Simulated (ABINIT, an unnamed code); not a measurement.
# CsCaH3 (Pm-3m): response to strain, field and displacements, part 2 of 3

Aim: elastic and dielectric response of CsCaH3 (Pm-3m).

ABINIT 10.8.3; DFT LDA, scalar-relativistic, plane waves, PseudoDojo norm-conserving pseudopotentials.

So far. Step 5 (Zone-centre response): The acoustic modes at Γ come out as far as 0.7 cm⁻¹ from zero, where they should vanish, a small numerical error; the Born charges miss their sum rule by 4.4e-4 e, which is good. The relaxed cell has a = 4.467 Å (conventional setting).

### Step 6. Zone-centre analysis

anaddb reads the merged derivatives, imposes the acoustic sum rule and charge neutrality, and adds the LO-TO term along chosen directions. Relaxed-ion constants follow from the clamped ones, the internal strain and the force constants.

anaddb.abi reads:

```
ddb_filepath "gamma_DDB"
output_file "anaddb.abo"
outdata_prefix "anaddb"
asr 1
chneut 1
enunit 2
eivec 1
nph1l 1
qph1l 0.0 0.0 0.0 1.0
dieflag 3
nph2l 3
qph2l 
    1.0 0.0 0.0 0.0
    0.0 0.0 1.0 0.0
    1.0 1.0 1.0 0.0
elaflag 3
instrflag 1
```

mrgddb.in reads:

```
gamma_DDB
merged
2
dfpt_gammao_DS2_DDB
gso_DDB
```

On the command line:

```console
mrgddb < mrgddb.in > mrgddb.log
OMP_NUM_THREADS=1 anaddb anaddb.abi > anaddb.log
```

anaddb.abo, the main output file:

```text
[banners, grids, parts of the stress and lines that vanish by symmetry left out]
-outvars_anaddb: echo values of input variables ----------------------

 Flags :
[...]
Dielectric Tensor and Effective Charges
[...]
Effective charge tensors after
[...]
Phonon wavevector (reduced coordinates) :  0.00000  0.00000  0.00000
 Phonon energies in Hartree :
[...]
Phonon energies in meV     :
-  0.000000E+00  0.000000E+00  0.000000E+00  1.455764E+01  1.455764E+01
-  1.455764E+01  5.397729E+01  5.397729E+01  5.397729E+01  5.749451E+01
-  5.749451E+01  5.749451E+01  1.376438E+02  1.376438E+02  1.376438E+02
 Phonon frequencies in cm-1    :
-  0.000000E+00  0.000000E+00  0.000000E+00  1.174153E+02  1.174153E+02
-  1.174153E+02  4.353562E+02  4.353562E+02  4.353562E+02  4.637245E+02
-  4.637245E+02  4.637245E+02  1.110172E+03  1.110172E+03  1.110172E+03
 Phonon frequencies in Thz     :
-  0.000000E+00  0.000000E+00  0.000000E+00  3.520022E+00  3.520022E+00
-  3.520022E+00  1.305165E+01  1.305165E+01  1.305165E+01  1.390211E+01
-  1.390211E+01  1.390211E+01  3.328212E+01  3.328212E+01  3.328212E+01
 Phonon energies in Kelvin  :
-  0.000000E+00  0.000000E+00  0.000000E+00  1.689344E+02  1.689344E+02
-  1.689344E+02  6.263804E+02  6.263804E+02  6.263804E+02  6.671960E+02
-  6.671960E+02  6.671960E+02  1.597290E+03  1.597290E+03  1.597290E+03
[...]
-  1  0.00000000E+00  0.00000000E+00  1.76544736E-03
-     0.00000000E+00  0.00000000E+00  0.00000000E+00
-  2  0.00000000E+00  0.00000000E+00  1.76544564E-03
-     0.00000000E+00  0.00000000E+00  0.00000000E+00
-  3  0.00000000E+00  0.00000000E+00  1.76544618E-03
-     0.00000000E+00  0.00000000E+00  0.00000000E+00
-  4  0.00000000E+00  0.00000000E+00  1.76544618E-03
-     0.00000000E+00  0.00000000E+00  0.00000000E+00
-  5  0.00000000E+00  0.00000000E+00  1.76544581E-03
-     0.00000000E+00  0.00000000E+00  0.00000000E+00
[...]
-  1  0.00000000E+00 -1.76544735E-03  0.00000000E+00
-     0.00000000E+00  0.00000000E+00  0.00000000E+00
-  2  0.00000000E+00 -1.76544563E-03  0.00000000E+00
-     0.00000000E+00  0.00000000E+00  0.00000000E+00
-  3  0.00000000E+00 -1.76544580E-03  0.00000000E+00
-     0.00000000E+00  0.00000000E+00  0.00000000E+00
-  4  0.00000000E+00 -1.76544617E-03  0.00000000E+00
-     0.00000000E+00  0.00000000E+00  0.00000000E+00
-  5  0.00000000E+00 -1.76544617E-03  0.00000000E+00
-     0.00000000E+00  0.00000000E+00  0.00000000E+00
[...]
-  1  1.76544735E-03  0.00000000E+00  0.00000000E+00
-     0.00000000E+00  0.00000000E+00  0.00000000E+00
-  2  1.76544563E-03  0.00000000E+00  0.00000000E+00
-     0.00000000E+00  0.00000000E+00  0.00000000E+00
-  3  1.76544617E-03  0.00000000E+00  0.00000000E+00
-     0.00000000E+00  0.00000000E+00  0.00000000E+00
-  4  1.76544580E-03  0.00000000E+00  0.00000000E+00
-     0.00000000E+00  0.00000000E+00  0.00000000E+00
[...]
-  5  1.21160666E-03  0.00000000E+00  0.00000000E+00
-     0.00000000E+00  0.00000000E+00  0.00000000E+00
[...]
-     1          0.000000    -0.000000     0.000000     0.000000
-     2          0.000000    -0.000000    -0.000000     0.000000
[...]
-   1     Real    0.0000E+00  0.0000E+00  0.0000E+00  0.0000E+00  0.0000E+00  0.0000E+00  0.0000E+00
[...]
-   2     Real    0.0000E+00  0.0000E+00  0.0000E+00  0.0000E+00  0.0000E+00  0.0000E+00  0.0000E+00
[...]
-   3     Real    0.0000E+00  0.0000E+00  0.0000E+00  0.0000E+00  0.0000E+00  0.0000E+00  0.0000E+00
[...]
-   4     Real    0.0000E+00  0.0000E+00  1.5653E-06  0.0000E+00 -1.6747E-12 -5.7909E-12  1.5653E-06
[...]
-   5     Real    0.0000E+00  1.5653E-06  0.0000E+00  6.2067E-11  0.0000E+00  5.7910E-12  1.5653E-06
[...]
-   6     Real    1.5653E-06  0.0000E+00  0.0000E+00 -6.2067E-11  1.6745E-12  0.0000E+00  1.5653E-06
[...]
-   7     Real    0.0000E+00  0.0000E+00  0.0000E+00  0.0000E+00  0.0000E+00  0.0000E+00  0.0000E+00
[...]
-   8     Real    0.0000E+00  0.0000E+00  0.0000E+00  0.0000E+00  0.0000E+00  0.0000E+00  0.0000E+00
[...]
-   9     Real    0.0000E+00  0.0000E+00  0.0000E+00  0.0000E+00  0.0000E+00  0.0000E+00  0.0000E+00
[...]
-  10     Real    4.8987E-13  1.9974E-12  1.1438E-03 -9.8918E-13  2.3671E-08 -4.7798E-08  1.1438E-03
[...]
-  11     Real    2.4321E-11  1.1438E-03  1.9971E-12  1.6679E-07  6.9693E-12  4.7795E-08  1.1438E-03
[...]
-  12     Real    1.1438E-03  2.4320E-11  4.9016E-13 -1.6679E-07 -2.3678E-08  3.4527E-12  1.1438E-03
[...]
-  13     Real    0.0000E+00  0.0000E+00  5.6610E-04  0.0000E+00  0.0000E+00  0.0000E+00  5.6610E-04
[...]
-  14     Real    2.1317E-12  5.6610E-04  0.0000E+00  3.4739E-08  0.0000E+00  0.0000E+00  5.6610E-04
[...]
-  15     Real    5.6610E-04  2.1317E-12  0.0000E+00 -3.4739E-08  0.0000E+00  0.0000E+00  5.6610E-04
[...]
Phonon at Gamma, with non-analyticity in the
[...]
Phonon energies in Hartree :
[...]
Phonon energies in meV     :
[...]
Phonon frequencies in cm-1    :
[...]
Phonon frequencies in Thz     :
[...]
Phonon energies in Kelvin  :
[...]
-  1.698930E+02  6.263804E+02  6.263804E+02  6.263804E+02  6.671960E+02
-  6.671960E+02  9.821032E+02  1.597290E+03  1.597290E+03  1.719930E+03
[...]
-  1  0.00000000E+00  0.00000000E+00 -1.76544736E-03
-     0.00000000E+00  0.00000000E+00  0.00000000E+00
-  2  0.00000000E+00  0.00000000E+00 -1.76544564E-03
-     0.00000000E+00  0.00000000E+00  0.00000000E+00
-  3  0.00000000E+00  0.00000000E+00 -1.76544618E-03
-     0.00000000E+00  0.00000000E+00  0.00000000E+00
-  4  0.00000000E+00  0.00000000E+00 -1.76544618E-03
-     0.00000000E+00  0.00000000E+00  0.00000000E+00
-  5  0.00000000E+00  0.00000000E+00 -1.76544581E-03
-     0.00000000E+00  0.00000000E+00  0.00000000E+00
[...]
Phonon at Gamma, with non-analyticity in the
[...]
Phonon energies in Hartree :
[...]
Phonon energies in meV     :
-  0.000000E+00  0.000000E+00  0.000000E+00  1.455764E+01  1.455764E+01
-  1.464025E+01  5.397729E+01  5.397729E+01  5.397729E+01  5.749451E+01
-  5.749451E+01  8.463110E+01  1.376438E+02  1.376438E+02  1.482121E+02
 Phonon frequencies in cm-1    :
-  0.000000E+00  0.000000E+00  0.000000E+00  1.174153E+02  1.174153E+02
[...]
Phonon frequencies in Thz     :
[...]
Phonon energies in Kelvin  :
[...]
Phonon at Gamma, with non-analyticity in the
[...]
Phonon energies in Hartree :
[...]
Phonon energies in meV     :
[...]
Phonon frequencies in cm-1    :
[...]
Phonon frequencies in Thz     :
[...]
Phonon energies in Kelvin  :
[...]
-  1.698930E+02  6.263804E+02  6.263804E+02  6.263804E+02  6.671960E+02
-  6.671960E+02  9.821032E+02  1.597290E+03  1.597290E+03  1.719930E+03
[...]
-  4 -1.83568240E-02 -6.73333551E-04 -2.90996987E-04
-     0.00000000E+00  0.00000000E+00  0.00000000E+00
-  5  9.64330538E-04 -6.73333551E-04  5.53936669E-03
-     0.00000000E+00  0.00000000E+00  0.00000000E+00
[...]
Direction                     Dielectric constant
[...]
Elastic Tensor (clamped ion) (unit:10^2GP):
[...]
Elastic Tensor (relaxed ion) (unit:10^2GP):
[...]
0.0000000  -0.0000000   0.0000000  -0.0000000   4.7570870   0.0000000
  -0.0000000  -0.0000000  -0.0000000  -0.0000000   0.0000000   4.7570870
-
```

Numbers from this step:

| Quantity | Value |
| --- | --- |
| mean static dielectric constant | 9.774 |
| highest mode moved by the LO-TO term | 1195 cm⁻¹ |

No LO-TO term; unit eigenvectors of the mass-weighted matrix, from anaddb's displacements. Modes at Γ, with each element's share of the kinetic energy:

```tsv
mode	frequency (cm⁻¹)	symmetry	Cs %	Ca %	H %
1	0.0	acoustic	76	23	2
2	0.0	acoustic	76	23	2
3	0.0	acoustic	76	23	2
4	117.4	T1u	24	73	2
5	117.4	T1u	24	73	2
6	117.4	T1u	24	73	2
7	435.4	T2u	0	0	100
8	435.4	T2u	0	0	100
9	435.4	T2u	0	0	100
10	463.7	T1u	0	2	98
11	463.7	T1u	0	2	98
12	463.7	T1u	0	2	98
13	1110.2	T1u	0	2	98
14	1110.2	T1u	0	2	98
15	1110.2	T1u	0	2	98
```

Displacements in mode 4 (117.4 cm⁻¹), the largest set to 1:
```
Cs1  0.00  0.00 -0.32
Ca2  0.00  0.00  1.00
H3   0.00  0.00  0.53
H4   0.00  0.00  0.53
H5   0.00  0.00  0.87
```

Displacements in mode 10 (463.7 cm⁻¹), the largest set to 1:
```
Cs1  0.00  0.00  0.01
Ca2  0.00  0.00  0.03
H3   0.00  0.00 -1.00
H4   0.00  0.00 -1.00
H5   0.00  0.00 -0.08
```

Trace of the oscillator strength, degenerate modes summed. Infrared lines, with heights relative to the strongest:

```tsv
position (cm⁻¹)	lines merged	IR intensity, relative
117	3	0.1
435	3	0.0
464	3	100
1110	3	49
```

Static dielectric tensor (ions relaxed, fixed cell):

```
9.77 0.00 0.00
0.00 9.77 0.00
0.00 0.00 9.77
```

C, clamped ions (GPa):

```
61.73 11.54 11.54  0.00  0.00  0.00
11.54 61.73 11.54  0.00  0.00  0.00
11.54 11.54 61.73  0.00  0.00  0.00
 0.00  0.00  0.00 21.02  0.00  0.00
 0.00  0.00  0.00  0.00 21.02  0.00
 0.00  0.00  0.00  0.00  0.00 21.02
```

C, relaxed ions (GPa):

```
61.73 11.54 11.54  0.00  0.00  0.00
11.54 61.73 11.54  0.00  0.00  0.00
11.54 11.54 61.73  0.00  0.00  0.00
 0.00  0.00  0.00 21.02  0.00  0.00
 0.00  0.00  0.00  0.00 21.02  0.00
 0.00  0.00  0.00  0.00  0.00 21.02
```

The rule moves no optical mode by more than 0.1 cm⁻¹.

(Continued in part 3 of 3.)

[Host names and launcher messages were left out of these logs when they were recorded.]

[Logs are printed without paths, hosts, clocks, repeated set-up lines and the standing remarks that a program may print on its own settings, such as how far it seeks lower states.]

[Hosts, paths, dates, database ids (printed as entryN), source tags and the programs' standing remarks are cut or masked in the printed files.]
